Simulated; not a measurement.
## FeSi2 (Cmce): how G0W0 depends on its starting point

Aim: G0W0 for FeSi2 (Cmce) on several starting functionals, at one mesh, band count and screening cutoff.

Calculated with an electronic-structure code; G0W0 on several functionals, plane waves, PAW.

Most raw output is cut from this account.

In doubt: one-shot GW on d or f shells is unsure, so the values of those runs are not to be relied on; masses and optical values from hybrid runs of this build are listed as unsure (step 4), which bears on the screening that GW takes from such a start.

**1. The structure**

Symmetry: Cmce, No. 64, orthorhombic system. The conventional cell has a = 9.863 Å, b = 7.791 Å, c = 7.833 Å, α = 90.00°, β = 90.00°, γ = 90.00°. Nearest to Fe lie 8 Si at 2.33 to 2.44 Å. Nearest to Fe lie 8 Si at 2.34 to 2.39 Å. Nearest to Si lie 4 Fe at 2.34 to 2.43 Å and 5 Si at 2.45 to 2.59 Å. Si has 4 Fe at 2.33 to 2.44 Å and 5 Si at 2.50 to 2.59 Å nearest. Farther neighbours are not listed.

The cell and positions come from the Crystallography Open Database and are kept as given unless a step says otherwise. The default PAW set here is soft_2. Its files were made with PBE.

**2. G0W0 on LDA**

G0W0 replaces the xc potential by the self-energy, built once from these orbitals. Only a window of levels is corrected, while the sums run over the empty bands that the input names.

This step: G0W0 on LDA, plane waves, PAW.

File input.yaml:

```yaml
crystal:
  lattice:
    - [4.9315, -3.8955, 0.0]
    - [4.9315, 3.8955, 0.0]
    - [0.0, 0.0, 7.833]
  atoms:
    - { symbol: Fe, position: [0.1914, 0.8086, 0.1851] }
    - { symbol: Fe, position: [0.3086, 0.6914, 0.6851] }
    - { symbol: Fe, position: [0.8086, 0.1914, 0.8149] }
    - { symbol: Fe, position: [0.6914, 0.3086, 0.3149] }
    - { symbol: Fe, position: [0.2146, 0.2146, 0.0] }
    - { symbol: Fe, position: [0.2854, 0.2854, 0.5] }
    - { symbol: Fe, position: [0.7854, 0.7854, 0.0] }
    - { symbol: Fe, position: [0.7146, 0.7146, 0.5] }
    - { symbol: Si, position: [0.3277, 0.4177, 0.2261] }
    - { symbol: Si, position: [0.1723, 0.0823, 0.7261] }
    - { symbol: Si, position: [0.4177, 0.3277, 0.7739] }
    - { symbol: Si, position: [0.0823, 0.1723, 0.2739] }
    - { symbol: Si, position: [0.6723, 0.5823, 0.7739] }
    - { symbol: Si, position: [0.8277, 0.9177, 0.2739] }
    - { symbol: Si, position: [0.5823, 0.6723, 0.2261] }
    - { symbol: Si, position: [0.9177, 0.8277, 0.7261] }
    - { symbol: Si, position: [0.8536, 0.4028, 0.0512] }
    - { symbol: Si, position: [0.6464, 0.0972, 0.5512] }
    - { symbol: Si, position: [0.4028, 0.8536, 0.9488] }
    - { symbol: Si, position: [0.0972, 0.6464, 0.4488] }
    - { symbol: Si, position: [0.1464, 0.5972, 0.9488] }
    - { symbol: Si, position: [0.3536, 0.9028, 0.4488] }
    - { symbol: Si, position: [0.5972, 0.1464, 0.0512] }
    - { symbol: Si, position: [0.9028, 0.3536, 0.5512] }
kpoints:
  mp_grid: { grid: [2, 2, 2] }
hamiltonian:
  xc: lda
scf:
  occupations: { method: fixed }
gw:
  n_empty_bands: 417
  ecut_chi: 72
  qp_bands: [v4, c4]
  qp_kpoints: band_edges
  screening: { model: contour_deformation }
```

Run with:

```bash
$ dft run input.yaml --threads 24 --pin off --max-ram 82944MiB --backend cuda --events-out ev --progress --plain --runs-dir out --devices 1 --max-vram 78GiB
```

Run time: 5.9 s. Hardware: 1 × NVIDIA GB200 (shared by 2 runs) with 24 threads of Arm Neoverse V2, shared host; peak memory 1.7 GiB.

Numbers from this step:

```
bands summed                                 : 513
RPA ε∞ on this mesh (eigenvalues)            : 25.89, 26.24, 27.12
plane waves in the screening matrix          : 417
q-points in the mesh                         : 8
G0W0 gap on the mesh                         : 1.124 eV
k of the valence top                         : 0, 0, -0.5
k of the conduction bottom                   : 0, 0, 0
starting gap on the mesh                     : 0.6791 eV
Z at the valence top                         : 0.6863
Z at the conduction bottom                   : 0.7222
least direct G0W0 gap on the computed points : 1.173 eV
```

The gap on the mesh goes from 0.68 eV to 1.12 eV, a correction of +0.44 eV, though a band edge has moved to another state.

**3. G0W0 on r2SCAN**

The same correction from a different start measures what one shot leaves open.

This step: G0W0 on r2SCAN, plane waves, PAW.

input.yaml: that of step 2 with these lines changed.

```diff
@@ -33,3 +33,3 @@
 hamiltonian:
-  xc: lda
+  xc: r2scan
 scf:
```

Wall time 5.8 s (1 × NVIDIA GB200 (shared by 2 runs) with 24 threads); peak memory 2.7 GiB.

This step gave:

* bands summed: 513
* RPA ε∞ on this mesh (eigenvalues): 21.18, 21.87, 21.97
* plane waves in the screening matrix: 417
* q-points in the mesh: 8
* G0W0 gap on the mesh: 1.302 eV
* k of the valence top: -0.5, -0.5, 0
* k of the conduction bottom: 0, 0, 0
* starting gap on the mesh: 0.9668 eV
* Z at the valence top: 0.6650
* Z at the conduction bottom: 0.7300
* least direct G0W0 gap on the computed points: 1.398 eV

Against the run with 2×2×2 mesh, 417 empty bands, screening to 72 eV on LDA, the gap moves by +0.18 eV, while the start moved by +0.29 eV.

**4. G0W0 on HSE06**

This step: G0W0 on HSE06, plane waves, PAW.

input.yaml: that of step 3 with these lines changed.

```diff
@@ -33,3 +33,3 @@
 hamiltonian:
-  xc: r2scan
+  xc: hse06
 scf:
```

It took 25 s on 1 × NVIDIA GB200 (shared by 2 runs) with 24 threads; peak memory 2.6 GiB; 2 min of CPU time.

This step gave:

| Quantity | Value |
| --- | --- |
| bands summed | 513 |
| RPA ε∞ on this mesh (eigenvalues) | 15.30, 15.83, 16.17 |
| plane waves in the screening matrix | 417 |
| G0W0 gap on the mesh | 1.819 eV |
| k of the valence top | 0, 0, -0.5 |
| k of the conduction bottom | 0, 0, 0 |
| starting gap on the mesh | 1.620 eV |
| least direct G0W0 gap on the computed points | 1.846 eV |

Against the run with 2×2×2 mesh, 417 empty bands, screening to 72 eV on r2SCAN, the gap moves by +0.52 eV, while the start moved by +0.65 eV.

**5. Side by side**

All on the 2×2×2 mesh with 417 empty bands and screening to 72 eV. Times are wall times on 1 × NVIDIA GB200 (shared by 2 runs) with 24 threads of Arm Neoverse V2, shared host, good to a factor of about two.

| start | starting gap (eV) | shift (eV) | G0W0 gap (eV) | RPA ε∞ (harmonic mean) | Z (valence, conduction) | time |
| --- | --- | --- | --- | --- | --- | --- |
| LDA | 0.68 | +0.44 | 1.12 | 26.41 | 0.69, 0.72 | 5.9 s |
| r2SCAN | 0.97 | +0.34 | 1.30 | 21.66 | 0.66, 0.73 | 5.8 s |
| HSE06 | 1.62 | +0.20 | 1.82 | 15.76 | 0.75, 0.75 | 25 s |

The parts of the quasiparticle energy at the two band edges (eV; QP = start + Σx + Σc − Vxc):

| run | edge | start | Σx | Σc | Vxc | Z | QP |
| --- | --- | --- | --- | --- | --- | --- | --- |
| LDA | valence top | 12.95 | -29.37 | 3.69 | -26.61 | 0.69 | 13.89 |
| LDA | conduction bottom | 14.14 | -17.09 | -3.41 | -21.38 | 0.72 | 15.02 |
| r2SCAN | valence top | 12.89 | -34.61 | 5.57 | -30.09 | 0.67 | 13.94 |
| r2SCAN | conduction bottom | 14.49 | -17.41 | -3.45 | -21.62 | 0.73 | 15.24 |
| HSE06 | valence top | 12.59 | -24.85 | 2.43 | -23.39 | 0.75 | 13.56 |
| HSE06 | conduction bottom | 14.82 | -16.89 | -3.68 | -21.14 | 0.75 | 15.38 |

For a hybrid start, Vxc holds its share of exact exchange. Where G0W0 reorders the edges (LDA, r2SCAN and HSE06), the two states listed lie further apart at the start than the starting gap.

**6. Summary of results**

| Item | Value |
| --- | --- |
| G0W0@LDA | 1.12 eV (start 0.68 eV) |
| G0W0@r2SCAN | 1.30 eV (start 0.97 eV) |
| G0W0@HSE06 | 1.82 eV (start 1.62 eV) |
| known limits | not at the basis limit; mesh may overstate the screening; no spin polarisation; d states lean on the start; coarse k mesh |

The starting gaps span 0.94 eV and the G0W0 gaps 0.70 eV. Between LDA and HSE06, 0.70 eV of the 0.94 eV survives, 74 %. HSE06 screens less than LDA (ε∞ 15.76 against 26.41). Of the 0.70 eV by which its G0W0 gap is higher, the correlation part gives +0.99 eV, and exchange with the one-particle terms, which follow the orbitals, −0.30 eV. The smallest correction, +0.20 eV, is on HSE06, the start nearest to reproducing itself. Bands and cutoff are finite, so the gap is not at the basis limit. The miss can reach some tenths of an eV and take either sign; the mesh is an error of its own. The 2×2×2 mesh is coarse for this cell (its supercell is 13 Å along the shortest edge). The RPA ε∞ on it, from the LDA start, is 25.89, 26.24 and 27.12; such meshes misread the long-range screening, most where the gap is narrow. For the LDA start: The RPA ε∞ on this mesh reaches over 25; with a narrow direct gap a coarse mesh can overstate it, and the correction is then too small. The runs have no spin polarisation. For a closed low-spin shell that is the natural state; where a d or f shell is open it is a constraint, and the gap is then not the crystal's own. With d states at the gap, one-shot GW leans hard on its start.

[Paths, hosts, dates, memory and timing lines, banners, echoed tables and standing remarks are left out of the program output.]

[Logs are printed without paths, hosts, clocks, repeated set-up lines and the standing remarks that a program may print on its own settings, such as how far it seeks lower states.]

[Runs of the session that timed out or met a known fault of the program may be left out.]

[Cells called generated may have been cut or substituted from an entry of the Crystallography Open Database or the Materials Project.]

[Hosts, paths, dates, database ids (printed as entryN), source tags and the programs' standing remarks are cut or masked in the printed files.]
